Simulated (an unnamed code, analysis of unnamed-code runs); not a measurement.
## Preparing SrAl2S4 (Cccm) as a host crystal

Before any defect goes in: SrAl2S4 (Cccm) at rest, and how it screens a charge.

Program: the unnamed code. Level of theory: plane-wave PAW DFT, PBEsol; relaxation of the host's cell and atoms, in the first sound run; inputs show where later runs differ. Results are calculated unless marked as measured.

## (1) The structure

The structure is orthorhombic, space group Cccm (No. 66). The conventional cell has a = 5.931 Å, b = 10.546 Å, c = 10.587 Å, α = 90.00°, β = 90.00°, γ = 90.00°. Nearest to Sr lie 8 S at 3.13 to 3.17 Å. Nearest to Al lie 4 S at 2.24 to 2.28 Å. Nearest to S lie 2 Al at 2.24 to 2.28 Å and 2 Sr at 3.13 Å. Nearest to S lie 2 Al at 2.26 Å and 2 Sr at 3.17 Å. Farther neighbours and most contacts between anions are not listed.

## (2) Host cell relaxation

Cell and atoms are relaxed together, until forces and stress fall under their thresholds.

cell/input.yaml reads:

```yaml
crystal:
  lattice:
    - [2.9654553, -5.2730813, 0.0]
    - [2.9654553, 5.2730813, 0.0]
    - [0.0, 0.0, 10.5868892]
  atoms:
    - { symbol: Sr, position: [0.5, 0.5, 0.25] }
    - { symbol: Sr, position: [0.5, 0.5, 0.75] }
    - { symbol: Al, position: [0.76168998, 0.24042038, 0.0] }
    - { symbol: Al, position: [0.23831002, 0.75957962, 0.0] }
    - { symbol: Al, position: [0.75957962, 0.23831002, 0.5] }
    - { symbol: Al, position: [0.24042038, 0.76168998, 0.5] }
    - { symbol: S, position: [0.35508661, 0.17671087, 0.0] }
    - { symbol: S, position: [0.64491339, 0.82328913, 0.0] }
    - { symbol: S, position: [0.82328913, 0.64491339, 0.5] }
    - { symbol: S, position: [0.17671087, 0.35508661, 0.5] }
    - { symbol: S, position: [0.5, 0.0, 0.33887096] }
    - { symbol: S, position: [0.0, 0.5, 0.16112904] }
    - { symbol: S, position: [0.5, 0.0, 0.66112904] }
    - { symbol: S, position: [0.0, 0.5, 0.83887096] }
basis:
  ecutwfc: 420
  xc_grid: 2
hamiltonian:
  xc: pbesol
kpoints:
  mp_grid: { grid: [6, 6, 3] }
scf:
  occupations: { method: fixed }
  max_iter: 100
relax:
  f_tol: 0.005
  max_steps: 60
  cell: {}
output:
  forces: true
  stress: true
checkpoint:
  write: "../cell.run"
  compress: false
  write_wavefunctions: false
  write_every: 100000
```

The run is started by

```sh
$ dft run input.yaml --threads 12 --pin off --max-ram 56524MiB --backend cuda --events-out ev --progress --plain --runs-dir out
```

Numbers of over 12 decimals in the logs are rounded to 6 here.

Log:

```text
Engine: dft, aarch64-unknown-linux-gnu
[...]
Pseudopotential: Sr, paw, valence charge 10, recommended cutoff 420 eV (normal), Sr.paw
Pseudopotential: Al, paw, valence charge 3, recommended cutoff 420 eV (normal), Al.paw
Pseudopotential: S, paw, valence charge 6, recommended cutoff 420 eV (normal), S.paw
Functional definition: PBEsol
[...]
Crystal: 14 atoms, lattice volume = 331.096 Å³
Basis set: ecut = 420 eV, 6467 PW (Γ), exchange–correlation on 90×90×144 points (8 copies of the dense FFT grid, shifted against one another)
Bands: 54, of which v1, the nominal top of the filled ones, is band 40 counted from 1 (39 counted from 0)
[...]
Space group: Cccm (ITA 66), of the structure as read, at distance tolerance 6.9e-5 Å
k-points: 26 of 108
[...]
SCF 1 converged in 6 iterations: F = -16182.372890 eV  dr2 = 5.81e-8
[...]
relax step   1: F+E_penalty+E_count = -16182.37289031 eV  Δ(F+E_penalty+E_count) = +0.000e0 eV  max|allowed force component| = 2.600e-1 eV/Å  Δτ_max = 0.0000 Å  P = -0.548 GPa  Ω = 331.096 Å³  (6 SCF  [...]
[...]
Crystal: 14 atoms, lattice volume = 312.591 Å³
Basis set: ecut = 420 eV, 6079 PW (Γ), exchange–correlation on 90×90×144 points (8 copies of the dense FFT grid, shifted against one another)
[...]
automatic band count: iteration 1 solves 46 bands in place of 54: the levels show a gap, and the empty bands left out lie too high to hold charge; the band table lists the bands solved (type scf.n_ext [...]
[...]
SCF 7 converged in 5 iterations: F = -16182.442873 eV  dr2 = 7.79e-12
[...]
SCF converged after 5 iterations
[...]
--- Forces (eV/Å), atoms counted from 1 ---
[...]
--- Stress (GPa, compression-positive) ---
       -0.010432       0.000000       0.000000
        0.000000      -0.006596       0.000000
        0.000000       0.000000      -0.008504
  P = ⅓ Tr σ = -0.0085 GPa (-0.085 kbar)
--- Band table (eV; the first three rows and the last of 26) ---
[...]
--- Relaxed structure (6 steps of the walk, 6 accepted, 1 SCFs on fresh bases) ---
[...]
```

Run time: 4.2 s. Hardware: 1 × NVIDIA GB200 with 12 threads of Arm Neoverse V2, shared host; peak memory 1.2 GiB.

Relaxation path:

```
step  energy less that of the first step (eV)  largest force component (eV/Å)  pressure (GPa)  volume (Å³)
   1                                   0.0000                          0.2600           -0.55       331.10
   3                                  -0.0703                          0.0239            0.06       319.58
   5                                  -0.0707                          0.0089            0.00       319.42
   7                                  -0.0700                          0.0038           -0.01       319.45
```

The log counts 1 steps on a newly chosen plane-wave basis, not all of them marked here; energy and pressure can jump at such steps.

```
conventional cell, symmetrised  before   after  change
                         a (Å)   5.931   5.917  -0.2 %
                         b (Å)  10.546  10.367  -1.7 %
                         c (Å)  10.587  10.416  -1.6 %
              volume (Å³/atom)   23.65   22.82  -3.5 %
```

The atoms that moved most (Å, as changes of fractional coordinates times the final cell):

```
atom      dx      dy      dz  length
 S12   0.000   0.000   0.042   0.042
 S11   0.000   0.000  -0.042   0.042
 S13   0.000   0.000   0.042   0.042
 S14   0.000   0.000  -0.042   0.042
  S8  -0.009  -0.041   0.000   0.042
  S9  -0.009   0.041   0.000   0.042
 S10   0.009  -0.041   0.000   0.042
  S7   0.009   0.041   0.000   0.042
```

This step gave:

- pressure: -0.008511 GPa

The relaxation ends with a largest force component of 0.0038 eV/Å and a pressure of -0.01 GPa.

## (3) Dielectric tensors of the host

The response to a uniform electric field gives the electronic dielectric tensor.

This step: plane-wave PAW DFPT, PBEsol; dielectric tensors, Born charges and zone-centre modes of the host (unnamed code).

eps/input.yaml reads:

```yaml
crystal:
  lattice:
    - [2.9585408607, -5.18341473, 0.0]
    - [2.9585408607, 5.18341473, 0.0]
    - [0.0, 0.0, 10.4156432551]
  atoms:
    - { symbol: Sr, position: [0.5, 0.5, 0.25] }
    - { symbol: Sr, position: [0.5, 0.5, 0.75] }
    - { symbol: Al, position: [0.7627001477, 0.2396708859, 0.0] }
    - { symbol: Al, position: [0.2372998523, 0.7603291141, 0.0] }
    - { symbol: Al, position: [0.7603291141, 0.2372998523, 0.5] }
    - { symbol: Al, position: [0.2396708859, 0.7627001477, 0.5] }
    - { symbol: S, position: [0.3527078242, 0.1821549607, 0.0] }
    - { symbol: S, position: [0.6472921758, 0.8178450393, 0.0] }
    - { symbol: S, position: [0.8178450393, 0.6472921758, 0.5] }
    - { symbol: S, position: [0.1821549607, 0.3527078242, 0.5] }
    - { symbol: S, position: [0.5, 0.0, 0.3348554754] }
    - { symbol: S, position: [0.0, 0.5, 0.1651445246] }
    - { symbol: S, position: [0.5, 0.0, 0.6651445246] }
    - { symbol: S, position: [0.0, 0.5, 0.8348554754] }
basis:
  ecutwfc: 420
hamiltonian:
  xc: pbesol
kpoints:
  mp_grid: { grid: [5, 5, 3] }
scf:
  occupations: { method: fixed }
  max_iter: 100
phonons:
  method: dfpt
  dielectric: true
  rigid_motions: translations
```

Log:

```text
[...]
Crystal: 14 atoms, lattice volume = 319.455 Å³
Basis set: ecut = 420 eV, 6223 PW (Γ), exchange–correlation on 80×80×144 points (8 copies of the dense FFT grid, shifted against one another)
Bands: 54, of which v1, the nominal top of the filled ones, is band 40 counted from 1 (39 counted from 0)
[...]
k-points: 38 of 75 (irreducible under 1 space group operation, time reversal used)
[...]
SCF iter   1: F=—  HF=-16182.460430 eV  |F-HF|=—  |Δ(HF+E_count)|=         —  Δρ=3.67e-3  dr2=6.88e-2  ethr=1.77e-3  ⟨swp⟩=6.0  Hψ=9889  notcnv=0  defer=391
[...]
SCF iter   2: F=—  HF=-16182.444398 eV  |F-HF|=—  |Δ(HF+E_count)|=   1.60e-2  Δρ=1.52e-3  dr2=1.08e-2  ethr=8.60e-5  ⟨swp⟩=2.7  Hψ=3372  notcnv=0  defer=452
[...]
SCF iter   9: F=-16182.442838 eV  HF=-16182.442838 eV  |F-HF|=5.46e-12  |Δ(HF+E_count)|=  5.62e-10  Δρ=1.14e-7  dr2=6.62e-11  ethr=1.00e-12  ⟨swp⟩=22.6  Hψ=19429  notcnv=0
SCF 1 converged in 9 iterations: F = -16182.442838 eV  dr2 = 6.62e-11
[...]
SCF 1 converged in 5 iterations: F = -16182.183976 eV  dr2 = 1.41e-8
[...]
SCF converged after 9 iterations
[...]
```

The job ended after 18 s (1 × NVIDIA GB200 with 12 threads; peak memory 4.6 GiB; 89 s of CPU time).

In the SCF lines HF is the Harris–Foulkes energy and dr2 the Hartree energy of the density residual, in eV; the loop may stop once dr2 is under the threshold and the program's other checks hold. Hψ counts applications of the Hamiltonian.

Electronic dielectric tensor:

```
5.15 0.00 0.00
0.00 4.65 0.00
0.00 0.00 4.64
```

Static dielectric tensor:

```
9.33 0.00 0.00
0.00 8.46 0.00
0.00 0.00 7.92
```

The principal values of the electronic dielectric tensor are 4.64, 4.65 and 5.15. The principal values of the static dielectric tensor are 7.92, 8.46 and 9.33.

## (4) Primitive cell on a dense mesh

A dense mesh gives the host's converged energy, against which the supercell's sampling is tested.

This step: plane-wave PAW DFT, PBEsol; single point of the host's primitive cell on a dense mesh (unnamed code).

dense/input.yaml, as its differences from eps/input.yaml of step 3:

```diff
@@ -22,2 +22,3 @@
   ecutwfc: 420
+  xc_grid: 2
 hamiltonian:
@@ -25,9 +26,5 @@
 kpoints:
-  mp_grid: { grid: [5, 5, 3] }
+  mp_grid: { grid: [6, 6, 3] }
 scf:
-  occupations: { method: fixed }
-  max_iter: 100
-phonons:
-  method: dfpt
-  dielectric: true
-  rigid_motions: translations
+  occupations: { method: fermi_dirac, width: 0.01 }
+  max_iter: 80
```

Log:

```text
[...]
Crystal: 14 atoms, lattice volume = 319.455 Å³
Basis set: ecut = 420 eV, 6223 PW (Γ), exchange–correlation on 80×80×144 points (8 copies of the dense FFT grid, shifted against one another)
Bands: 54, of which v1, the nominal top of the filled ones, is band 40 counted from 1 (39 counted from 0)
[...]
k-points: 26 of 108
[...]
SCF iter   2: F=—  HF=-16182.444112 eV  |F-HF|=—  |Δ(HF+E_count)|=   1.59e-2  Δρ=1.50e-3  dr2=1.04e-2  ethr=8.94e-5  ⟨swp⟩=2.8  Hψ=2456  notcnv=0  defer=182
[...]
SCF iter   5: F=—  HF=-16182.442872 eV  |F-HF|=—  |Δ(HF+E_count)|=   2.41e-4  Δρ=1.02e-5  dr2=6.46e-7  ethr=1.13e-8  ⟨swp⟩=2.0  Hψ=2201  notcnv=0
SCF iter   6: F=-16182.442873 eV  HF=-16182.442873 eV  |F-HF|=1.68e-7  |Δ(HF+E_count)|=   1.05e-6  Δρ=3.65e-6  dr2=1.09e-7  ethr=3.99e-10  ⟨swp⟩=3.0  Hψ=2991  notcnv=0
SCF 1 converged in 6 iterations: F = -16182.442873 eV  dr2 = 1.09e-7
[...]
SCF converged after 6 iterations
Free energy (F): -16182.442873 eV
[...]
Fermi energy:    6.349851 eV
[...]
```

Run time: 2.8 s. Hardware: 1 × NVIDIA GB200 with 12 threads; peak memory 1.1 GiB.

## (5) Self-consistent run

This step: plane-wave PAW DFT, PBEsol; single point of the defect-free supercell, a test of its k-points (unnamed code).

System of this step: SrAl2S4 (Cccm). The cell holds 252 atoms: 36 Sr, 72 Al and 144 S. Cell: a = 17.905 Å, b = 17.905 Å, c = 20.831 Å, α = 90.0°, β = 90.0°, γ = 120.6°.

pristine.sampling/input.yaml reads:

```yaml
crystal:
  lattice:
    - [8.8756225822, -15.5502441899, 0.0]
    - [8.8756225822, 15.5502441899, 0.0]
    - [0.0, 0.0, 20.8312865102]
  atoms:
    - { symbol: Sr, position: [0.1666666667, 0.1666666667, 0.125] }
    - { symbol: Sr, position: [0.1666666667, 0.1666666667, 0.375] }
    - { symbol: Al, position: [0.2542333826, 0.0798902953, 0.0] }
    - { symbol: Al, position: [0.0790999508, 0.253443038, 0.0] }
    - { symbol: Al, position: [0.253443038, 0.0790999508, 0.25] }
    - { symbol: Al, position: [0.0798902953, 0.2542333826, 0.25] }
    - { symbol: S, position: [0.1175692747, 0.0607183202, 0.0] }
    - { symbol: S, position: [0.2157640586, 0.2726150131, 0.0] }
    - { symbol: S, position: [0.2726150131, 0.2157640586, 0.25] }
    - { symbol: S, position: [0.0607183202, 0.1175692747, 0.25] }
    - { symbol: S, position: [0.1666666667, 0.0, 0.1674277377] }
    - { symbol: S, position: [0.0, 0.1666666667, 0.0825722623] }
    - { symbol: S, position: [0.1666666667, 0.0, 0.3325722623] }
    - { symbol: S, position: [0.0, 0.1666666667, 0.4174277377] }
    - { symbol: Sr, position: [0.1666666667, 0.1666666667, 0.625] }
    - { symbol: Sr, position: [0.1666666667, 0.1666666667, 0.875] }
    - { symbol: Al, position: [0.2542333826, 0.0798902953, 0.5] }
    - { symbol: Al, position: [0.0790999508, 0.253443038, 0.5] }
    - { symbol: Al, position: [0.253443038, 0.0790999508, 0.75] }
    - { symbol: Al, position: [0.0798902953, 0.2542333826, 0.75] }
    - { symbol: S, position: [0.1175692747, 0.0607183202, 0.5] }
    - { symbol: S, position: [0.2157640586, 0.2726150131, 0.5] }
    - { symbol: S, position: [0.2726150131, 0.2157640586, 0.75] }
    - { symbol: S, position: [0.0607183202, 0.1175692747, 0.75] }
    - { symbol: S, position: [0.1666666667, 0.0, 0.6674277377] }
    - { symbol: S, position: [0.0, 0.1666666667, 0.5825722623] }
    - { symbol: S, position: [0.1666666667, 0.0, 0.8325722623] }
    - { symbol: S, position: [0.0, 0.1666666667, 0.9174277377] }
    - { symbol: Sr, position: [0.1666666667, 0.5, 0.125] }
    - { symbol: Sr, position: [0.1666666667, 0.5, 0.375] }
[... 216 atom lines left out ...]
    - { symbol: S, position: [0.9392816798, 0.8824307253, 0.75] }
    - { symbol: S, position: [0.7273849869, 0.7842359414, 0.75] }
    - { symbol: S, position: [0.8333333333, 0.6666666667, 0.6674277377] }
    - { symbol: S, position: [0.6666666667, 0.8333333333, 0.5825722623] }
    - { symbol: S, position: [0.8333333333, 0.6666666667, 0.8325722623] }
    - { symbol: S, position: [0.6666666667, 0.8333333333, 0.9174277377] }
basis:
  ecutwfc: 420
  xc_grid: 2
hamiltonian:
  xc: pbesol
kpoints:
  mp_grid: { grid: [1, 1, 1] }
scf:
  occupations: { method: fermi_dirac, width: 0.01 }
  max_iter: 80
```

Log:

```text
[...]
Crystal: 252 atoms, lattice volume = 5750.189 Å³
Basis set: ecut = 420 eV, 112395 PW (Γ), exchange–correlation on 240×240×288 points (8 copies of the dense FFT grid, shifted against one another)
Bands: 972, of which v1, the nominal top of the filled ones, is band 720 counted from 1 (719 counted from 0)
[...]
k-points: 1
[...]
SCF iter   2: F=—  HF=-291283.897255 eV  |F-HF|=—  |Δ(HF+E_count)|=   3.99e-1  Δρ=1.45e-3  dr2=1.74e-1  ethr=9.35e-5  ⟨swp⟩=2.0  Hψ=1700  notcnv=0  defer=246
[...]
SCF iter   6: F=—  HF=-291283.878608 eV  |F-HF|=—  |Δ(HF+E_count)|=   3.62e-5  Δρ=3.98e-6  dr2=2.01e-6  ethr=1.16e-9  ⟨swp⟩=2.0  Hψ=1351  notcnv=0  defer=108
SCF iter   7: F=-291283.878615 eV  HF=-291283.878615 eV  |F-HF|=9.10e-7  |Δ(HF+E_count)|=   6.07e-6  Δρ=1.51e-6  dr2=3.41e-7  ethr=6.94e-11  ⟨swp⟩=3.0  Hψ=1884  notcnv=0
SCF 1 converged in 7 iterations: F = -291283.878615 eV  dr2 = 3.41e-7
[...]
SCF converged after 7 iterations
Free energy (F): -291283.878615 eV
[...]
Fermi energy:    6.353925 eV
[...]
```

The job ended after 2.7 s (1 × NVIDIA GB200 with 12 threads; peak memory 1.8 GiB; 6.3 s of CPU time).

This step gave:

- energy over dense mesh: 3.69e-4 eV/atom

## (6) Defect free supercell relaxed from its symmetric sites

This cell, the one that will hold the defects, is built from the relaxed host. Its coarser k-points can move the atoms a little, so it is relaxed from the symmetric sites, as the reference for the test of stability.

This step: plane-wave PAW DFT, PBEsol; relaxation of the defect-free supercell from its symmetric sites (unnamed code).

pristine.symmetric/input.yaml, as its differences from pristine.sampling/input.yaml of step 5:

```diff
@@ -53 +53,12 @@
   max_iter: 80
+output:
+  forces: true
+relax:
+  f_tol: 0.01
+  max_steps: 60
+  escape_saddle: false
+checkpoint:
+  write: "../pristine.symmetric.run"
+  compress: false
+  write_wavefunctions: false
+  write_every: 100000
```

Log:

```text
[...]
Crystal: 252 atoms, lattice volume = 5750.189 Å³
Basis set: ecut = 420 eV, 112395 PW (Γ), exchange–correlation on 240×240×288 points (8 copies of the dense FFT grid, shifted against one another)
Bands: 972, of which v1, the nominal top of the filled ones, is band 720 counted from 1 (719 counted from 0)
[...]
SCF 1 converged in 6 iterations: F = -291283.878614 eV  dr2 = 1.97e-6
[...]
relax step   1: F+E_penalty+E_count = -291283.87861425 eV  Δ(F+E_penalty+E_count) = +0.000e0 eV  max|allowed force component| = 4.196e-3 eV/Å  Δτ_max = 0.0000 Å  (6 SCF iters, dr2 threshold 2.50e-6 eV [...]
[...]
SCF iter   1: F=—  HF=-291283.877166 eV  |F-HF|=—  |Δ(HF+E_count)|=         —  Δρ=4.16e-6  dr2=1.97e-6  ethr=1.36e-10  ⟨swp⟩=1.0  Hψ=2406  notcnv=0  defer=246
[...]
SCF iter   2: F=—  HF=-291283.878612 eV  |F-HF|=—  |Δ(HF+E_count)|=   1.45e-3  Δρ=2.57e-6  dr2=9.98e-7  ethr=1.36e-10  ⟨swp⟩=2.0  Hψ=1302  notcnv=0  defer=246
[...]
SCF 2 converged in 4 iterations: F = -291283.878616 eV  dr2 = 1.23e-8
relax step   2: F+E_penalty+E_count = -291283.87861562 eV  Δ(F+E_penalty+E_count) = -1.370e-6 eV  max|allowed force component| = 4.215e-3 eV/Å  Δτ_max = 0.0000 Å  (4 SCF iters, accepted)
SCF converged after 4 iterations
[...]
```

It took 4.3 s on 1 × NVIDIA GB200 with 12 threads; peak memory 1.9 GiB; 10 s of CPU time.

Hardly anything moved in the relaxation; the energy changed by under 0.2 meV an atom.

## (7) Defect free supercell relaxed from displaced atoms

This step: plane-wave PAW DFT, PBEsol; relaxation of the defect-free supercell from random displacements, a test of the host's stability (unnamed code).

pristine.rattled/input.yaml, as its differences from pristine.symmetric/input.yaml of step 6:

```diff
@@ -57,6 +57,6 @@
   f_tol: 0.01
-  max_steps: 60
-  escape_saddle: false
+  max_steps: 120
+  random_displacement: { amplitude: 0.08, seed: 57 }
 checkpoint:
-  write: "../pristine.symmetric.run"
+  write: "../pristine.rattled.run"
   compress: false
```

Log:

```text
[...]
Crystal: 252 atoms, lattice volume = 5750.189 Å³
Basis set: ecut = 420 eV, 112395 PW (Γ), exchange–correlation on 240×240×288 points (8 copies of the dense FFT grid, shifted against one another)
Bands: 972, of which v1, the nominal top of the filled ones, is band 720 counted from 1 (719 counted from 0)
[...]
k-points: 1
[...]
SCF 1 converged in 7 iterations: F = -291276.410625 eV  dr2 = 1.05e-6
[...]
relax step   1: F+E_penalty+E_count = -291276.41062484 eV  Δ(F+E_penalty+E_count) = +0.000e0 eV  max|allowed force component| = 2.252e0 eV/Å  Δτ_max = 0.0000 Å  (7 SCF iters, dr2 threshold 2.50e-6 eV, [...]
[...]
SCF iter   2: F=—  HF=-291282.446038 eV  |F-HF|=—  |Δ(HF+E_count)|=   9.62e-1  Δρ=3.51e-3  dr2=7.98e-1  ethr=2.78e-4  ⟨swp⟩=5.0  Hψ=1441  notcnv=0  defer=240
[...]
SCF iter   7: F=-291282.256467 eV  HF=-291282.256457 eV  |F-HF|=9.50e-6  |Δ(HF+E_count)|=   4.85e-5  Δρ=6.23e-6  dr2=5.71e-6  ethr=4.30e-9  ⟨swp⟩=3.0  Hψ=2405  notcnv=0
[...]
SCF 5 converged in 7 iterations: F = -291283.878699 eV  dr2 = 1.10e-8
relax step   5: F+E_penalty+E_count = -291283.87869928 eV  Δ(F+E_penalty+E_count) = -6.337e-3 eV  max|allowed force component| = 3.115e-3 eV/Å  Δτ_max = 0.0122 Å  (7 SCF iters, accepted)
SCF converged after 7 iterations
[...]
```

Run time: 10 s. Hardware: 1 × NVIDIA GB200 with 12 threads; peak memory 2 GiB; 25 s of CPU time.

The steps of the relaxation:

```
step  energy less that of the first step (eV)  largest force component (eV/Å)
   1                                   0.0000                          2.2524
   3                                  -7.4617                          0.0292
   5                                  -7.4681                          0.0031
```

The relaxation ends 30 meV an atom lower than the displaced start, with a largest force component of 0.0031 eV/Å.

## (8) Outcome

```yaml
primitive_cell_vectors_lengths: 5.968, 5.968, 10.416 Å
electronic_dielectric_constant: principal values (4.64, 4.65, 5.15)
static_dielectric_constant: principal values (7.92, 8.46, 9.33)
gap_on_the_k_mesh_of_the_response_run_pbesol: 3.83 eV
supercell_relaxed_in_its_symmetry_less_the_displaced_and_relaxed_one: 0.000 eV
energy_an_atom_at_the_zone_centre_alone_less_that_on_the_dense_mesh: 0.000 eV
```

**Reading.** Step 7: The energy fell by 7.468 eV from the randomly displaced start; the atoms end within 0.005 Å of the sites as typed, once the mean shift is taken out. The displaced cell ends within 0.01 eV of the symmetric one relaxed in its symmetry, so no lower structure shows in this supercell. The k-mesh can miss the band edges, so this gap is an upper bound at this level. All at zero temperature.

[Logs are printed without paths, hosts, clocks, repeated set-up lines and the standing remarks that a program may print on its own settings, such as how far it seeks lower states.]

[Hosts, paths, dates, database ids (printed as entryN), source tags and the programs' standing remarks are cut or masked in the printed files.]

[Runs of the host that timed out are not shown.]

[For some hosts the program warned that the k-mesh of the response run may be too coarse for force constants and the static dielectric constant; such warnings are not always shown.]
